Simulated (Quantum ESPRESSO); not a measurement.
# LiF (Fm-3m): phonons against volume, part 2 of 9

Aim: how the vibrations of LiF shift with volume, and the expansion that follows.

Experimental results on record:
- volume expansion coefficient 99.6 1e-6/K and heat capacity C_P per formula unit 42 J/mol/K near room temperature (given in “High-Throughput Prediction of Finite-Temperature Properties using the Quasi-Harmonic Approximation”, 2016, arXiv:1603.06924)
- volume expansion coefficient 106.5 1e-6/K near room temperature (given in “Descriptors for thermal expansion in solids”, 2017, arXiv:1701.03966)

Quantum ESPRESSO 7.5; DFT LDA, scalar-relativistic, plane waves, PseudoDojo norm-conserving pseudopotentials.

So far. Step 2 (Probe on a coarse mesh): The start is under -6.7 GPa at this level and looks like an insulator or semiconductor on this mesh.

## Step 3: Relaxation

Phonons are second derivatives about a minimum, so cell and atoms are relaxed first, inside the symmetry of the start.

relax.in

```
&CONTROL
  calculation   = 'vc-relax'
  prefix        = 'x'
  outdir        = './tmp'
  pseudo_dir    = './pseudo'
  tprnfor       = .true.
  tstress       = .true.
  forc_conv_thr = 2.0d-05
  etot_conv_thr = 1.0d-07
  nstep         = 40
/
&SYSTEM
  ibrav       = 0
  nat         = 2
  ntyp        = 2
  ecutwfc     = 84.0
  occupations = 'fixed'
  nbnd        = 7
/
&ELECTRONS
  conv_thr         = 1.0d-11
  mixing_beta      = 0.7
  electron_maxstep = 100
/
&IONS
/
&CELL
  press_conv_thr = 0.1
/
ATOMIC_SPECIES
 Li      6.9400  Li.upf
 F      18.9984  F.upf
CELL_PARAMETERS angstrom
     0.000000000    2.014000000    2.014000000
     2.014000000    0.000000000    2.014000000
     2.014000000    2.014000000    0.000000000
ATOMIC_POSITIONS crystal
 Li     0.000000000   0.000000000   0.000000000
 F      0.500000000   0.500000000   0.500000000
K_POINTS automatic
 10 10 10 0 0 0
```

Started as:

```
> OMP_NUM_THREADS=1 mpirun -n 8 pw.x -nk 8 -in relax.in > relax.out
```

Log:

```text
[banner, memory and clock lines left out]
Program PWSCF v.7.5

     Message from routine setup:
     using ibrav=0 with symmetry is DISCOURAGED, use correct ibrav instead

     G-vector sticks info

     bravais-lattice index     =            0
     lattice parameter (alat)  =       5.3824  a.u.
     unit-cell volume          =     110.2567 (a.u.)^3
     number of atoms/cell      =            2
     number of atomic types    =            2
     number of electrons       =        10.00
     number of Kohn-Sham states=            7
     kinetic-energy cutoff     =      84.0000  Ry
     charge density cutoff     =     336.0000  Ry
     scf convergence threshold =      1.0E-11
     mixing beta               =       0.7000
     number of iterations used =            8  plain     mixing
     energy convergence thresh.=      1.0E-07
     force convergence thresh. =      2.0E-05
     press convergence thresh. =      1.0E-01
     Exchange-correlation= SLA  PW   NOGX NOGC
                           (   1   4   0   0   0   0   0)
     nstep                     =           40

     celldm(1)=   5.382367  celldm(2)=   0.000000  celldm(3)=   0.000000
     celldm(4)=   0.000000  celldm(5)=   0.000000  celldm(6)=   0.000000

     crystal axes: (cart. coord. in units of alat)
               a(1) = (   0.000000   0.707107   0.707107 )
               a(2) = (   0.707107   0.000000   0.707107 )
               a(3) = (   0.707107   0.707107   0.000000 )

     reciprocal axes: (cart. coord. in units 2 pi/alat)
               b(1) = ( -0.707107  0.707107  0.707107 )
               b(2) = (  0.707107 -0.707107  0.707107 )
               b(3) = (  0.707107  0.707107 -0.707107 )

     PseudoPot. # 1 for Li read from file:
     ./pseudo/Li.upf
     Pseudo is Norm-conserving, Zval =  3.0
     Using radial grid of 1944 points,  4 beta functions with:
                l(1) =   0
                l(2) =   0
                l(3) =   1
                l(4) =   1

     PseudoPot. # 2 for F  read from file:
     ./pseudo/F.upf
     Pseudo is Norm-conserving + core correction, Zval =  7.0
     Using radial grid of  824 points,  5 beta functions with:
                l(1) =   0
                l(2) =   0
                l(3) =   1
                l(4) =   1
                l(5) =   2

     atomic species   valence    mass     pseudopotential
     Li                3.00     6.94000     Li( 1.00)
     F                 7.00    18.99840     F ( 1.00)

     48 Sym. Ops., with inversion, found

   Cartesian axes

     site n.     atom                  positions (alat units)
         1        Li     tau(   1) = (   0.0000000   0.0000000   0.0000000  )
         2        F      tau(   2) = (   0.7071068   0.7071068   0.7071068  )

     number of k points=    47
                       cart. coord. in units 2pi/alat
        k(    1) = (   0.0000000   0.0000000   0.0000000), wk =   0.0020000
        k(    2) = (   0.0707107   0.0707107  -0.0707107), wk =   0.0160000
        k(    3) = (   0.1414214   0.1414214  -0.1414214), wk =   0.0160000
        k(    4) = (   0.2121320   0.2121320  -0.2121320), wk =   0.0160000
        k(    5) = (   0.2828427   0.2828427  -0.2828427), wk =   0.0160000
        k(    6) = (  -0.3535534  -0.3535534   0.3535534), wk =   0.0080000
        k(    7) = (   0.1414214  -0.0000000   0.0000000), wk =   0.0120000
        k(    8) = (   0.2121320   0.0707107  -0.0707107), wk =   0.0480000
        k(    9) = (   0.2828427   0.1414214  -0.1414214), wk =   0.0480000
        k(   10) = (   0.3535534   0.2121320  -0.2121320), wk =   0.0480000
        k(   11) = (  -0.2828427  -0.4242641   0.4242641), wk =   0.0480000
        k(   12) = (  -0.2121320  -0.3535534   0.3535534), wk =   0.0480000
        k(   13) = (  -0.1414214  -0.2828427   0.2828427), wk =   0.0480000
        k(   14) = (  -0.0707107  -0.2121320   0.2121320), wk =   0.0480000
        k(   15) = (   0.0000000  -0.1414214   0.1414214), wk =   0.0240000
        k(   16) = (   0.2828427  -0.0000000   0.0000000), wk =   0.0120000
[...]
Dense  grid:    11575 G-vectors     FFT dimensions: (  32,  32,  32)

     Initial potential from superposition of free atoms

     starting charge       9.9953, renormalised to      10.0000
     Starting wfcs are    6 randomized atomic wfcs +    1 random wfcs

     per-process dynamical memory:    12.0 Mb

     Self-consistent Calculation

     iteration #  1     ecut=    84.00 Ry     beta= 0.70
     Davidson diagonalization with overlap
     ethr =  1.00E-02,  avg # of iterations =  3.6

     total energy              =     -63.61779891 Ry
     estimated scf accuracy    <       0.10436556 Ry

     iteration #  2     ecut=    84.00 Ry     beta= 0.70
     Davidson diagonalization with overlap
     ethr =  1.04E-03,  avg # of iterations =  2.0

     total energy              =     -63.64671856 Ry
     estimated scf accuracy    <       0.06977067 Ry

     iteration #  3     ecut=    84.00 Ry     beta= 0.70
     Davidson diagonalization with overlap
     ethr =  6.98E-04,  avg # of iterations =  2.0

     total energy              =     -63.66072608 Ry
     estimated scf accuracy    <       0.00046243 Ry

     iteration #  4     ecut=    84.00 Ry     beta= 0.70
     Davidson diagonalization with overlap
     ethr =  4.62E-06,  avg # of iterations =  3.3

     total energy              =     -63.66078375 Ry
     estimated scf accuracy    <       0.00003845 Ry

     iteration #  5     ecut=    84.00 Ry     beta= 0.70
     Davidson diagonalization with overlap
     ethr =  3.84E-07,  avg # of iterations =  2.1

     total energy              =     -63.66078916 Ry
     estimated scf accuracy    <       0.00000029 Ry

     iteration #  6     ecut=    84.00 Ry     beta= 0.70
     Davidson diagonalization with overlap
     ethr =  2.88E-09,  avg # of iterations =  2.0

     total energy              =     -63.66078924 Ry
     estimated scf accuracy    <       0.00000007 Ry

     iteration #  7     ecut=    84.00 Ry     beta= 0.70
     Davidson diagonalization with overlap
     ethr =  7.32E-10,  avg # of iterations =  1.9

     total energy              =     -63.66078925 Ry
     estimated scf accuracy    <          1.8E-09 Ry

     iteration #  8     ecut=    84.00 Ry     beta= 0.70
     Davidson diagonalization with overlap
     ethr =  1.77E-11,  avg # of iterations =  2.0

     End of self-consistent calculation

          k = 0.0000 0.0000 0.0000 (  1459 PWs)   bands (ev):

   -39.1795 -19.0085   0.5007   0.5007   0.5007   9.3650  23.9981

          k = 0.0707 0.0707-0.0707 (  1435 PWs)   bands (ev):

[...]
PseudoPot. # 1 for Li read from file:
     ./pseudo/Li.upf
     Pseudo is Norm-conserving, Zval =  3.0
     Using radial grid of 1944 points,  4 beta functions with:
                l(1) =   0
                l(2) =   0
                l(3) =   1
                l(4) =   1

     PseudoPot. # 2 for F  read from file:
     ./pseudo/F.upf
     Pseudo is Norm-conserving + core correction, Zval =  7.0
     Using radial grid of  824 points,  5 beta functions with:
                l(1) =   0
                l(2) =   0
                l(3) =   1
                l(4) =   1
                l(5) =   2

     atomic species   valence    mass     pseudopotential
     Li                3.00     6.94000     Li( 1.00)
     F                 7.00    18.99840     F ( 1.00)

     48 Sym. Ops., with inversion, found

   Cartesian axes

     site n.     atom                  positions (alat units)
         1        Li     tau(   1) = (   0.0000000   0.0000000  -0.0000000  )
         2        F      tau(   2) = (   0.6854902   0.6854902   0.6854902  )

     number of k points=    47
                       cart. coord. in units 2pi/alat
[...]
k(   40) = (   0.0000000  -0.2917620   0.4376430), wk =   0.0480000
        k(   41) = (  -0.1458810  -0.5835240   0.7294050), wk =   0.0480000
        k(   42) = (  -0.0729405  -0.5105835   0.6564645), wk =   0.0960000
        k(   43) = (   0.0000000  -0.4376430   0.5835240), wk =   0.0480000
        k(   44) = (  -0.7294050   0.1458810   0.0000000), wk =   0.0240000
        k(   45) = (  -0.1458810  -0.4376430   0.7294050), wk =   0.0480000
        k(   46) = (  -0.0729405  -0.3647025   0.6564645), wk =   0.0480000
        k(   47) = (  -0.7294050   0.2917620   0.0000000), wk =   0.0240000

     Dense  grid:    10417 G-vectors     FFT dimensions: (  32,  32,  32)

     Initial potential from superposition of free atoms

     starting charge       9.9953, renormalised to      10.0000
     Starting wfcs are    6 randomized atomic wfcs +    1 random wfcs

     per-process dynamical memory:    11.9 Mb

     Self-consistent Calculation

[...]
total energy              =     -63.62487142 Ry
[...]
iteration #  2     ecut=    84.00 Ry     beta= 0.70
     Davidson diagonalization with overlap
     ethr =  9.93E-04,  avg # of iterations =  2.0

     total energy              =     -63.65174949 Ry
     estimated scf accuracy    <       0.05541317 Ry

     iteration #  3     ecut=    84.00 Ry     beta= 0.70
     Davidson diagonalization with overlap
     ethr =  5.54E-04,  avg # of iterations =  2.0

     total energy              =     -63.66314447 Ry
     estimated scf accuracy    <       0.00036008 Ry

     iteration #  4     ecut=    84.00 Ry     beta= 0.70
     Davidson diagonalization with overlap
     ethr =  3.60E-06,  avg # of iterations =  2.0

     total energy              =     -63.66318613 Ry
     estimated scf accuracy    <       0.00001540 Ry

     iteration #  5     ecut=    84.00 Ry     beta= 0.70
     Davidson diagonalization with overlap
     ethr =  1.54E-07,  avg # of iterations =  2.0

     total energy              =     -63.66318956 Ry
     estimated scf accuracy    <       0.00000031 Ry

     iteration #  6     ecut=    84.00 Ry     beta= 0.70
     Davidson diagonalization with overlap
     ethr =  3.06E-09,  avg # of iterations =  1.0

     total energy              =     -63.66318956 Ry
     estimated scf accuracy    <       0.00000002 Ry

     iteration #  7     ecut=    84.00 Ry     beta= 0.70
     Davidson diagonalization with overlap
     ethr =  1.81E-10,  avg # of iterations =  2.0

     total energy              =     -63.66318957 Ry
     estimated scf accuracy    <          1.6E-09 Ry

     iteration #  8     ecut=    84.00 Ry     beta= 0.70
     Davidson diagonalization with overlap
     ethr =  1.57E-11,  avg # of iterations =  2.0

     total energy              =     -63.66318957 Ry
     estimated scf accuracy    <          1.8E-12 Ry

     iteration #  9     ecut=    84.00 Ry     beta= 0.70
     Davidson diagonalization with overlap
     ethr =  1.00E-13,  avg # of iterations =  1.8

     End of self-consistent calculation

          k = 0.0000 0.0000 0.0000 (  1291 PWs)   bands (ev):

[...]
k = 0.0000-0.1459 0.1459 (  1311 PWs)   bands (ev):

[...]
k = 0.2918 0.0000-0.0000 (  1307 PWs)   bands (ev):

[...]
k = 0.3647 0.0729-0.0729 (  1315 PWs)   bands (ev):

[...]
k = 0.4376 0.1459-0.1459 (  1308 PWs)   bands (ev):

[...]
k = 0.0000-0.2918 0.2918 (  1326 PWs)   bands (ev):

[...]
k = 0.4376-0.0000-0.0000 (  1311 PWs)   bands (ev):

[...]
k = 0.5106 0.0729-0.0729 (  1301 PWs)   bands (ev):

[...]
k = 0.0000-0.4376 0.4376 (  1306 PWs)   bands (ev):

[...]
k = 0.5835 0.0000-0.0000 (  1306 PWs)   bands (ev):

[...]
k = 0.0000-0.5835 0.5835 (  1302 PWs)   bands (ev):

[...]
k = 0.2918 0.1459-0.0000 (  1321 PWs)   bands (ev):

[...]
k = 0.3647 0.2188-0.0729 (  1309 PWs)   bands (ev):

[...]
k =-0.2188-0.3647 0.5106 (  1300 PWs)   bands (ev):

[...]
k = 0.4376 0.1459-0.0000 (  1305 PWs)   bands (ev):

[...]
k =-0.2188-0.5106 0.6565 (  1304 PWs)   bands (ev):

[...]
k =-0.1459-0.4376 0.5835 (  1298 PWs)   bands (ev):

[...]
k =-0.0729-0.3647 0.5106 (  1302 PWs)   bands (ev):

[...]
k = 0.0000-0.2918 0.4376 (  1303 PWs)   bands (ev):

   -38.1257 -17.9030  -0.9327  -0.2525   0.8694  14.0806  17.4280

          k =-0.1459-0.5835 0.7294 (  1304 PWs)   bands (ev):

   -38.1104 -17.7220  -1.7144  -0.0301   0.3286  15.7179  17.6408

          k =-0.0729-0.5106 0.6565 (  1302 PWs)   bands (ev):

   -38.1021 -17.6662  -1.7056  -0.4254   0.3564  16.1540  17.0136

          k = 0.0000-0.4376 0.5835 (  1298 PWs)   bands (ev):

   -38.1024 -17.6930  -1.3398  -0.8051   0.5009  15.7903  16.6947

          k =-0.7294 0.1459 0.0000 (  1298 PWs)   bands (ev):

   -38.1001 -17.6201  -2.0428  -0.1494   0.2073  16.6040  17.3752

          k =-0.1459-0.4376 0.7294 (  1294 PWs)   bands (ev):

   -38.1061 -17.7223  -1.3291  -0.6464   0.5044  15.5981  16.9917

          k =-0.0729-0.3647 0.6565 (  1300 PWs)   bands (ev):

   -38.1014 -17.6812  -1.2102  -0.9806   0.4591  15.9974  16.8427

          k =-0.7294 0.2918 0.0000 (  1302 PWs)   bands (ev):

   -38.0990 -17.6446  -1.5111  -0.7924   0.3615  16.6398  16.8556

     highest occupied, lowest unoccupied level (ev):     1.2856   11.0412

!    total energy              =     -63.66318957 Ry
     estimated scf accuracy    <          2.8E-14 Ry

     The total energy is the sum of the following terms:
     one-electron contribution =     -22.93471617 Ry
     hartree contribution      =      15.67231262 Ry
     xc contribution           =     -14.16122868 Ry
     ewald contribution        =     -42.23955734 Ry

     convergence has been achieved in   9 iterations

     Forces acting on atoms (cartesian axes, Ry/au):

     atom    1 type  1   force =    -0.00000000    0.00000000    0.00000000
     atom    2 type  2   force =     0.00000000    0.00000000    0.00000000

     Total force =     0.000000     Total SCF correction =     0.000000

     Computing stress (Cartesian axis) and pressure

          total   stress  (Ry/bohr**3)                   (kbar)     P=       -0.09
  -0.00000063   0.00000000   0.00000000           -0.09        0.00        0.00
   0.00000000  -0.00000063   0.00000000            0.00       -0.09        0.00
   0.00000000   0.00000000  -0.00000063            0.00        0.00       -0.09

     XML data file, charge density, pseudopotentials, collected wavefunctions
```

Wall time 4 s (8 MPI ranks of Arm Neoverse V2, shared host); 31 s of CPU time.

Step by step:

```csv
step,energy less that of the first step (eV),largest force (eV/Å),volume (Å³)
1,0.0000,0.0000,16.34
2,-0.0193,0.0000,15.79
3,-0.0325,0.0000,14.99
4,-0.0327,0.0000,14.87
5,-0.0327,0.0000,14.89
6,-0.0327,0.0000,14.89
7,-0.0327,0.0000,14.89
```

```
conventional cell, symmetrised  before  after  change
                         a (Å)   4.028  3.905  -3.1 %
                         b (Å)   4.028  3.905  -3.1 %
                         c (Å)   4.028  3.905  -3.1 %
              volume (Å³/atom)    8.17   7.44  -8.9 %
```

The relaxed structure:

```xyz
2
Lattice="0.0000 1.9524 1.9524 1.9524 0.0000 1.9524 1.9524 1.9524 0.0000" Properties=species:S:1:pos:R:3 pbc="T T T"
Li    0.0000    0.0000    0.0000
F     1.9524    1.9524    1.9524
```

This step gave:

```yaml
volume_per_atom: 7.443 Å³
pressure: -0.009 GPa
gap_on_the_k_mesh: 9.756 eV
```

After the last step pw.x solved the final cell once more on a basis chosen for it, which moves the energy without moving the atoms.

[end of part 2 of 9]

[Logs are printed without paths, hosts, clocks, repeated set-up lines and the standing remarks that a program may print on its own settings, such as how far it seeks lower states.]

[Hosts, paths, dates, database ids (printed as entryN), source tags and the programs' standing remarks are cut or masked in the printed files.]

[A step with changed settings may run another functional than the one named; its input shows which.]

[Of the runs on displaced cells, only some may be shown.]
